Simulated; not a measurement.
# The vacancy V_Al in Al2O3 (R-3c) at charge −3, part 2 of 2

How does the lattice of Al2O3 (R-3c) respond to V_Al at charge −3, and which states lie at the filling edge? The model is a cell of 80 host atoms with 1 Al taken out.

Plane-wave PAW DFT, PBEsol; relaxation and single points of a defect supercell at fixed charge in a uniform background.

So far: Set-up; Geometry, PBEsol.

## Step 3: Single point on the relaxed structure

Level of this step: plane-wave PAW DFT, PBEsol; single point of a charged defect supercell on the structure relaxed with PBEsol; PAW set soft_1.

The relaxed structure is kept and the sampling changed to a 2×2×2 shifted mesh. This run also reports how far each state near the gap is spread.

The sampling is now a 2×2×2 shifted mesh.

qm3.point/input.yaml

```yaml
crystal:
  checkpoint: "../qm3.relax.run"
  host: checkpoint
total_charge: -3
basis:
  ecutwfc: 420
  xc_grid: 2
hamiltonian:
  xc: pbesol
  pseudopotentials: { kind: paw, paw: { folder: soft_1 }, xc_functional: pbe }
kpoints:
  mp_grid: { grid: [2, 2, 2], shift: [0.5, 0.5, 0.5] }
scf:
  occupations: { method: fermi_dirac, width: 0.01 }
  max_iter: 100
output:
  forces: true
  eigenvalues: true
  charged_corrections:
    epsilon: [3.29, 3.29, 3.26]
    static_epsilon: [9.66, 9.66, 11.75]
    defect_position: [0.426023, 0.426023, 0.426023]
  eigenstates: { localisation: true }
  populations: true
  band_densities: [{ bands: [v1, v1] }, { bands: [c1, c1] }]
  write_density: true
  write_potential: true
  volumetric_format: npy
  elf: true
checkpoint:
  read: "../qm3.relax.run"
  write: "../qm3.point.run"
  compress: false
  write_wavefunctions: false
  write_every: 100000
```

Started as:

```console
> dft run input.yaml --threads 4 --pin off --max-ram 7536MiB --backend cpu --events-out ev --progress --plain --runs-dir out
```

Numbers of over 12 decimals in the logs are rounded to 6 here.

Output:

```text
[...]
Warning: at least one further symmetry operation maps every atom of the structure, as the run holds it, onto an atom to within 2.51e-5 (fractional), and is not used: no operation is sought that the atoms, as the run holds them, miss by more than 2.00e-5, [...]
crystal.checkpoint: the structure is that of <dir>, a `relax` run, at its step 5: its result, under pbesol at a charge of -3 e; 79 atoms read, 0 with a starting moment; crystal.structure_sha256 for this input is
[...]
Crystal: 79 atoms, lattice volume = 684.717 Å³
Basis set: ecut = 420 eV, 13355 PW (Γ), exchange–correlation on 144×144×144 points (8 copies of the dense FFT grid, shifted against one another)
Bands: 271, of which v1, the nominal top of the filled ones, is band 192 counted from 1 (191 counted from 0)
Symmetry: 1 space group operations
[...]
k-points: 4 of 8 (time reversal used)
[...]
iter 1 solved again at ethr=1.58e-7 eV; its pass at ethr=3.10e-3 eV (dr2=6.06e-4 eV) is discarded
SCF iter   1: F=—  HF=-43271.044625 eV  |F-HF|=—  |Δ(HF+E_count)|=         —  Δρ=4.95e-4  dr2=1.13e-3  ethr=1.58e-7  ⟨swp⟩=10.8  Hψ=9267  notcnv=0  defer=12
eigensolver tolerance schedule calibrated: the retry pair's looser diagonalisation under-reported the residual by θ = 0.46 (0.11/decade); [...]
[...]
SCF iter   2: F=—  HF=-43271.044315 eV  |F-HF|=—  |Δ(HF+E_count)|=   3.09e-4  Δρ=2.06e-4  dr2=1.24e-4  ethr=1.58e-7  ⟨swp⟩=2.0  Hψ=1739  notcnv=0  defer=9
[...]
SCF iter   6: F=-43271.044819 eV  HF=-43271.044819 eV  |F-HF|=1.78e-9  |Δ(HF+E_count)|=   5.82e-8  Δρ=1.26e-6  dr2=9.13e-9  ethr=2.23e-11  ⟨swp⟩=7.2  Hψ=6349  notcnv=0
SCF 1 converged in 6 iterations: F = -43271.044819 eV  dr2 = 9.13e-9
[...]
SCF converged after 6 iterations
Free energy (F): -43271.044819 eV
[...]
Internal energy: -43271.044819 eV  (E = F + TS)
E sigma→0 (E₀):  -43271.044819 eV
Fermi energy:    10.831130 eV
[...]
--- Forces (eV/Å), atoms counted from 1 ---
  atom   1  Al     0.00022488    -0.00015047     0.00096390
  atom   2  Al     0.00004202     0.00004374     0.00308114
  [... 14 atoms left out ...]
  atom  17  O     -0.00237328     0.00702903     0.01052897
  [... 1 atom left out ...]
  atom  19  O      0.00029479     0.01097860    -0.01094121
  [... 4 atoms left out ...]
  atom  24  O      0.00715178    -0.00134384     0.01015315
  atom  25  O      0.00852600    -0.00545822    -0.01239992
  [... 6 atoms left out ...]
  atom  32  Al     0.00174347     0.00059332     0.00311574
  [... 13 atoms left out ...]
  atom  46  O     -0.00492254    -0.00608170     0.00998672
  [... 1 atom left out ...]
  atom  48  O     -0.00903955    -0.00533520    -0.01160160
  [... 3 atoms left out ...]
  atom  52  Al    -0.00133886     0.00177580     0.00297305
  [... 9 atoms left out ...]
  atom  62  Al    -0.00060846    -0.00142471     0.00260023
  [... 17 atoms left out ...]
  max |Σ_I F_I| component: 6.27e-6 eV/Å
[...]
F Makov-Payne    = n/a  (the rows are of the electrons' constant alone; dft place-levels tells what screens the charge)
[...]
--- Band table (eV) ---
[...]
[... further k-points left out ...]
--- Löwdin populations: 79 sites ---
  site symbol       q [e]
     0     Al      1.7652
     1     Al      1.7714
  [... 14 atoms left out ...]
    16      O      6.8317
  [... 1 atom left out ...]
    18      O      6.8350
  [... 4 atoms left out ...]
    23      O      6.8317
    24      O      6.8350
  [... 6 atoms left out ...]
    31     Al      1.7524
  [... 13 atoms left out ...]
    45      O      6.8317
  [... 1 atom left out ...]
    47      O      6.8350
  [... 3 atoms left out ...]
    51     Al      1.7524
  [... 9 atoms left out ...]
    61     Al      1.7524
  [... 17 atoms left out ...]
  spilling = 0.008225 (of n_electrons = 384.000000)
--- Band densities, each state counted as filled ---
  window                                       electrons  max residual (eV)  cut levels
  bands: [v1, v1]                               2.000000            9.1e-10           0
  bands: [c1, c1]                               2.000000             7.8e-5           0
```

Wall time 67 s (4 threads of Intel Xeon Platinum 8259CL at 2.50GHz (Skylake/Cascade Lake), shared host); peak memory 3.5 GiB.

Reading the cycles: dr2 is the Hartree energy of the density residual (eV), the measure of convergence; HF is the Harris–Foulkes estimate of the energy, which meets the free energy F at convergence.

Under PBEsol at a 2×2×2 shifted mesh the largest force component on this structure is 0.01 eV/Å.

States next to the filling edge at the first k-point, on the run's own zero (eigenstates.tsv). The participation number counts the atoms that a state is spread over, of 79; bands count from 0.

| spin | band | energy (eV) | occupation | participation | largest share on | share |
| --- | --- | --- | --- | --- | --- | --- |
| both | 186 | 7.342 | 2.00 | 12.5 | O19 | 0.15 |
| both | 187 | 7.642 | 2.00 | 8.3 | O24 | 0.21 |
| both | 188 | 7.643 | 2.00 | 7.0 | O46 | 0.23 |
| both | 189 | 7.669 | 2.00 | 11.4 | O17 | 0.15 |
| both | 190 | 8.029 | 2.00 | 6.1 | O25 | 0.23 |
| both | 191 | 8.054 | 2.00 | 7.0 | O48 | 0.21 |
| both | 192 | 13.605 | 0.00 | 77.2 | O35 | 0.02 |
| both | 193 | 15.079 | 0.00 | 76.9 | O14 | 0.02 |
| both | 194 | 16.042 | 0.00 | 64.2 | Al11 | 0.02 |
| both | 195 | 16.247 | 0.00 | 68.8 | Al32 | 0.03 |
| both | 196 | 16.289 | 0.00 | 54.5 | O15 | 0.03 |

Under PBEsol at the first k-point of a 2×2×2 shifted mesh, the highest filled state is spread over 7 of 79 atoms, and the lowest empty one, 5.55 eV above it, is spread over 77 of 79 atoms.

Löwdin populations of the atoms near the centre, and their excess over far atoms of the same element, which can also hold differences between inequivalent host sites (the log counts sites from 0):

| atom | distance from the centre (Å) | electrons | excess |
| --- | --- | --- | --- |
| O25 | 2.00 | 6.835 | 0.049 |
| O19 | 2.00 | 6.835 | 0.049 |
| O48 | 2.01 | 6.835 | 0.049 |
| O24 | 2.12 | 6.832 | 0.045 |
| O46 | 2.12 | 6.832 | 0.045 |
| O17 | 2.12 | 6.832 | 0.045 |
| Al1 | 2.44 | 1.765 | -0.005 |
| Al32 | 2.62 | 1.752 | -0.018 |

Smooth density of the highest filled band in the bc plane at fractional x = 0.426, through the centre, with atoms of O and Al within 0.45 Å of it.

Ten steps, logarithmic in the rise over the least value, from '0' (0.00 Å⁻³) to '9' (0.20 Å⁻³), each cell a mean:
```
00000000000000000000110000000
00000000000000000000010000000
00000000000000000000000000000
00000000000000000000000000000
00001000000000000000000000000
00001100000110000000000000000
00000000000000000000000000000
00000000011100000000000000000
00000000012221000000000000000
00110110012333100000000000000
00122231001233210011010000000
00123233100122210013311000000
00012212200000111001321000000
00000100100000133321010000000
00000000000000246763100000000
00000000000000147996200000000
00000000000100025897221001000
00000000000000002456764201100
00000000000000000015886410000
00000000000000000003565420000
00000000000000000001233310000
00000000000000000000001100000
00000000000000000001100000000
00000000000000000000000000000
```
Columns run along b (10.3 Å), rows up along c (10.3 Å). Atoms in or near the plane, at fractional coordinates: O at (0.12, 0.28), O at (0.22, 0.03), Al at (0.43, 0.93), O at (0.12, 0.78), O at (0.21, 0.53), Al at (0.93, 0.42), O at (0.64, 0.26), O at (0.72, 0.03), Al at (0.92, 0.92), O at (0.62, 0.78), O at (0.72, 0.53).

Smooth density of the lowest empty band in the bc plane at fractional x = 0.426, through the centre, with atoms of O and Al within 0.45 Å of it.

Ten steps, logarithmic in the rise over the least value, from '0' (0.02 × 1e-2 Å⁻³) to '9' (2.09 × 1e-2 Å⁻³), each cell a mean:
```
66542577356556765533785355566
65444323245545665444232255445
53232454445555553224554456555
53687356554456653775466554566
64599735653235653799556653345
55358744554222565479736653213
45532313555321356534325665311
34554323455432356654335666432
44444444444333455554455565544
43213223332223444323345655544
54236631222112344237753566655
65316862122111233317984466666
65431553011111123322675355567
65433221111111112233232355446
54222343322111100013444456554
42576244432112110243345555555
53589634432112220367524553345
44268733543211333158742453213
45533423554211345424531454322
55654334454322355543112345444
56554455554433455544334444455
66533335665444455322234554445
66526863566655555336634565555
66535996466666655427984566666
```
Columns run along b (10.3 Å), rows up along c (10.3 Å). Atoms in or near the plane, at fractional coordinates: O at (0.12, 0.28), O at (0.22, 0.03), Al at (0.43, 0.93), O at (0.12, 0.78), O at (0.21, 0.53), Al at (0.93, 0.42), O at (0.64, 0.26), O at (0.72, 0.03), Al at (0.92, 0.92), O at (0.62, 0.78), O at (0.72, 0.53).

Valence density in the bc plane at fractional x = 0.426, through the centre, with atoms of O and Al within 0.45 Å of it. It is the smooth field of the valence electrons, not physical close to the nuclei.

Ten even steps from '_' (0.0 e/Å³) to '@' (4.3 e/Å³), each cell a mean:
```
__________::++==::____________________..==++--..__________
____________......______________________........__________
__......________________________......____________________
__..--++==..____________________::====::__________________
____--##@@++..______......______..==@@##--..______....____
____..--##**::..____........______..++##==..______......__
________..::..__________....________..::::..________....__
__________________________________________________________
__________________________________________________________
______..::..________________________......________________
______..==++::______________________::++++::______________
______..--##**::____________________..++@@**::____________
________..--==::______________________..==++--..__________
____________....________________________........__________
__......__________________________________________________
__..--==--..______________________::--::..________________
____::##@@==..______..____________::**##--..______....____
____..--##**::______......________..==##++::______......__
________..::..________....__________..::--::..______....__
__________________________________________________________
__________________________________________________________
______......________________________......________________
______..--++--..____________________::++++::______________
________::##%%==..__________________..++@@**::____________
```
Columns run along b (10.3 Å), rows up along c (10.3 Å). Atoms in or near the plane, at fractional coordinates: O at (0.12, 0.28), O at (0.22, 0.03), Al at (0.43, 0.93), O at (0.12, 0.78), O at (0.21, 0.53), Al at (0.93, 0.42), O at (0.64, 0.26), O at (0.72, 0.03), Al at (0.92, 0.92), O at (0.62, 0.78), O at (0.72, 0.53).

## Step 4: One more run at this charge

The same structure is run with another model, to see what that does to the forces and levels; the change is named below.

qm3.try0/input.yaml

```yaml
crystal:
  lattice:
    - [4.77330533, 2.75586912, 8.67524507]
    - [-4.77330533, 2.75586912, 8.67524507]
    - [0.0, -5.51173823, 8.67524507]
  atoms:
    - { symbol: Al, position: [0.3326951, 0.33150263, 0.33229113] }
    - { symbol: Al, position: [0.07475842, 0.07356479, 0.07435935] }
[... 7 atom lines left out ...]
    - { symbol: Al, position: [0.32411472, 0.32578808, 0.81821244] }
[... 6 atom lines left out ...]
    - { symbol: O, position: [0.36959756, 0.20799572, 0.53372932] }
[... 1 atom line left out ...]
    - { symbol: O, position: [0.26469561, 0.47682372, 0.63958348] }
    - { symbol: Al, position: [0.32698158, 0.81741094, 0.32371899] }
[... 3 atom lines left out ...]
    - { symbol: O, position: [0.20919466, 0.53293914, 0.36919235] }
    - { symbol: O, position: [0.47803415, 0.63877879, 0.26431033] }
[... 6 atom lines left out ...]
    - { symbol: Al, position: [0.0966885, 0.56341315, 0.5649218] }
[... 13 atom lines left out ...]
    - { symbol: O, position: [0.53413467, 0.36840521, 0.20878538] }
[... 1 atom line left out ...]
    - { symbol: O, position: [0.63997834, 0.26351592, 0.47761778] }
[... 3 atom lines left out ...]
    - { symbol: Al, position: [0.56532333, 0.09549805, 0.56420996] }
[... 9 atom lines left out ...]
    - { symbol: Al, position: [0.56461166, 0.56412933, 0.09629673] }
[... 16 atom lines left out ...]
    - { symbol: O, position: [0.7826405, 0.96582232, 0.62802998] }
  host:
    repeats: [2, 2, 2]
    atoms:
      - { symbol: Al, position: [0.6479532, 0.6479532, 0.6479532] }
      - { symbol: Al, position: [0.8520468, 0.8520468, 0.8520468] }
      # ... 8 more atoms of the perfect host
total_charge: -3
basis:
  ecutwfc: 420
  xc_grid: 2
hamiltonian:
  xc: rpbe
  pseudopotentials: { kind: paw, paw: { folder: soft_1 } }
kpoints:
  mp_grid: { grid: [1, 1, 1], shift: [0.25, 0.25, 0.25] }
scf:
  occupations: { method: fixed }
  mixing: { algorithm: msr1, beta: 0.1 }
  max_iter: 100
output:
  forces: true
  eigenvalues: true
  charged_corrections:
    epsilon: [3.29, 3.29, 3.26]
    static_epsilon: [9.66, 9.66, 11.75]
    defect_position: [0.426023, 0.426023, 0.426023]
```

Output:

```text
[...]
Crystal: 79 atoms, lattice volume = 684.717 Å³
Basis set: ecut = 420 eV, 13355 PW (Γ), exchange–correlation on 144×144×144 points (8 copies of the dense FFT grid, shifted against one another)
Bands: 271, of which v1, the nominal top of the filled ones, is band 192 counted from 1 (191 counted from 0)
Symmetry: 1 space group operations
[...]
k-points: 1
[...]
SCF iter   1: F=—  HF=-44173.737760 eV  |F-HF|=—  |Δ(HF+E_count)|=         —  Δρ=1.18e-1  dr2=9.14e1  ethr=3.10e-3  ⟨swp⟩=4.0  Hψ=918  notcnv=0  defer=77
[...]
SCF iter   3: F=—  HF=-44152.655026 eV  |F-HF|=—  |Δ(HF+E_count)|=    1.45e1  Δρ=3.13e-2  dr2=2.78e0  ethr=3.10e-3  ⟨swp⟩=3.0  Hψ=401  notcnv=0  defer=28
automatic band count: iteration 3 solves 222 bands in place of 271: the levels show a gap, and the empty bands left out lie too high to hold charge; the band table lists the bands solved (type scf.n_extra_bands for more)
SCF iter   4: F=—  HF=-44152.796811 eV  |F-HF|=—  |Δ(HF+E_count)|=   1.42e-1  Δρ=8.33e-3  dr2=4.25e-1  ethr=7.25e-4  ⟨swp⟩=3.0  Hψ=412  notcnv=0  defer=27
[...]
SCF iter  11: F=-44152.892961 eV  HF=-44152.892961 eV  |F-HF|=3.10e-9  |Δ(HF+E_count)|=   1.32e-7  Δρ=1.82e-6  dr2=1.86e-8  ethr=2.60e-11  ⟨swp⟩=17.0  Hψ=1234  notcnv=0
SCF 1 converged in 11 iterations: F = -44152.892961 eV  dr2 = 1.86e-8
[...]
SCF converged after 11 iterations
Free energy (F): -44152.892961 eV
[...]
Internal energy: -44152.892961 eV  (E = F + TS)
E sigma→0 (E₀):  -44152.892961 eV
Fermi energy:    8.324253 eV
[...]
--- Forces (eV/Å), atoms counted from 1 ---
  atom   1  Al     0.00023422    -0.00015091    -0.03822273
  atom   2  Al     0.00004521     0.00004119    -0.00915954
  [... 14 atoms left out ...]
  atom  17  O     -0.00011818     0.01868684     0.11282523
  [... 1 atom left out ...]
  atom  19  O      0.20577688     0.14638068    -0.09073429
  [... 4 atoms left out ...]
  atom  24  O      0.01612276    -0.00910580     0.11245765
  atom  25  O      0.02301355    -0.25111052    -0.09223425
  [... 6 atoms left out ...]
  atom  32  Al    -0.02664078    -0.01776962    -0.01048904
  [... 13 atoms left out ...]
  atom  46  O     -0.01614376    -0.00997272     0.11225978
  [... 1 atom left out ...]
  atom  48  O     -0.22903161     0.10490605    -0.09143062
  [... 3 atoms left out ...]
  atom  52  Al     0.02875143    -0.01360891    -0.01062922
  [... 9 atoms left out ...]
  atom  62  Al    -0.00234184     0.03235118    -0.01102175
  [... 17 atoms left out ...]
  max |Σ_I F_I| component: 2.65e-5 eV/Å
[...]
--- Band table (eV) ---
[...]
```

The job ended after 20 s (4 threads; peak memory 1.4 GiB; 70 s of CPU time).

The change under test: scf.mixing.algorithm = "msr1", scf.mixing.beta = 0.1 and hamiltonian.xc = "rpbe" (was "pbesol"). Keys that steer the run, such as step limits, occupations and the start, can differ too, as the input shows.

With another functional, other potentials or another cell content the total energies don't compare. The largest force component is 0.251 eV/Å, against 0.002 at the end of the first run.

From the caveats of place-levels on the PBEsol run of this state at a 2×2×2 shifted mesh, each cut to its opening words:

- charge −3: it parts from the run at its places by a charge that spreads by about 2.3 Å along one vector (1.4 Å or more is wide), by its potential at epsilon [3.29, 3.29, [...]

## Step 5: What came out

```
charge                                                                 : −3
total moment                                                           : none, the run has no spin polarisation
energy gained in the first finished relaxation of this state as set up : 5.50 eV, from the randomly displaced start
largest displacement from the ideal sites                              : 0.21 Å
atoms nearest to the centre                                            : O 2.00, O 2.00, O 2.01, O 2.12, O 2.12, O 2.12 Å
highest filled state at the first k-point                              : spread over 7 of 79 atoms
lowest empty state at the first k-point                                : 5.55 eV above it, spread over 77 of 79 atoms
```

**Reading.** At charge −3 the cell relaxes by 5.50 eV from its start (a figure that depends in part on that start) in its first finished relaxation; after the last one (PBEsol) atoms stand up to 0.21 Å from the ideal sites; at the first k-point the highest filled state is spread over 7 of 79 atoms and the lowest empty one lies 5.55 eV above it. place-levels (PBEsol) holds charge −3 at 0 μB, and puts (−2/−3) at 1.80 eV above the valence top, with a gap of 6.04 eV. The energy fell by 5.503 eV from the randomly displaced start; against the sites as typed, Al1 ends farthest off, by 0.21 Å, once the mean shift is taken out. Against a neutral run at the same places, place-levels reads the difference in charge as wide (2.32 Å where it is widest against the cell, wide from 1.36 Å); the carrier so read can be that of either run. Limits: PBEsol makes the gap too small and tends to spread out bound carriers.

[Logs are printed without paths, hosts, clocks, repeated set-up lines and the standing remarks that a program may print on its own settings, such as how far it seeks lower states.]

[Hosts, paths, dates, database ids (printed as entryN), source tags and the programs' standing remarks are cut or masked in the printed files.]

[A defect's name tells the site on which it was built; relaxed atoms can leave that site.]

[For some hosts the program warned that the k-mesh of the response run may be too coarse for force constants and the static dielectric constant; such warnings are not shown here.]
